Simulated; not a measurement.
## TiB2 (P6/mmm): in-plane stress against strain, fitted and tested on a withheld row

System: TiB2 (P6/mmm), 2 B and 1 Ti in the cell. From the study “TiB2 (P6/mmm) under biaxial strain in the (0001) plane, that of a and b”.

Method: DFT PBEsol, scalar-relativistic, plane waves, PAW; PAW set soft_1. Settings shared by all rows: cutoff 420 eV. The PAW files were made for PBE; the program adapts parts of them to the functional of the run, but their partial waves stay those of PBE, an approximation that was not tested in this session. Only the zone centre was solved, so an instability at another wavevector cannot show here.

Stress is positive in compression; energies are extrapolated to zero smearing, and E0 is that at rest; the edges not held and the atoms are relaxed in each cell; all runs use 15×15×16 k points and Methfessel-Paxton smearing of 0.2 eV.

The table, with one value held back:

```tsv
strain (%)	in-plane stress (GPa)
-4	32.54
-3	23.46
-2	?
-1	7.25
0	-0.01
1	-6.74
2	-12.98
3	-18.76
4	-24.08
```

Choose a law, fit it, and give the withheld in-plane stress (strain = -2 %).

**Law.** Hooke's law makes the stress proportional to the strain at first, and higher-order elasticity bends the line, so a cubic is fitted; stress is positive in compression. In symbols, σ = c0 + c1 x + c2 x² + c3 x³, x in %, with in-plane stress in GPa.

**Fit.** Least squares on 8 rows gives c0 = -0.015961, c1 = -6.9873, c2 = 0.26477 and c3 = -0.0056193.

```tsv
strain (%)	computed	fit	computed − fit
-4	32.54	32.529	0.011
-3	23.46	23.481	-0.021
-1	7.25	7.242	0.008
0	-0.01	-0.016	0.006
1	-6.74	-6.744	0.004
2	-12.98	-12.976	-0.004
3	-18.76	-18.747	-0.013
4	-24.08	-24.088	0.008
```

The slope at zero strain gives a biaxial modulus of −100 c1 = 699 GPa in the (0001) plane, that of a and b.

**Prediction.** At strain = -2 % the law predicts 15.063 GPa. The computed value is 15.06 GPa, within one unit of its last digit of the prediction. The row lies between fitted rows, so this is an interpolation. The miss is of the size of the rounding of the printed values.

Wall times in the study that this comes from, which may hold more runs than are used here (PBEsol, TiB2, 3 atoms, cutoff 420 eV), all on 4 threads of Intel Xeon at 2.50GHz (Skylake/Cascade Lake), shared host:

| run | k-mesh | runs | wall time |
| --- | --- | --- | --- |
| cell relaxation | 15×15×14 | 1 | 24 s |
| cell relaxation | 15×15×16 | 9 | 14 to 23 s each |
| DFPT phonons | 15×15×16 | 9 | 51 to 75 s each |

[Logs are printed without paths, hosts, clocks, repeated set-up lines and the standing remarks that a program may print on its own settings, such as how far it seeks lower states.]

[Hosts, paths, dates, database ids (printed as entryN), source tags and the programs' standing remarks are cut or masked in the printed files.]
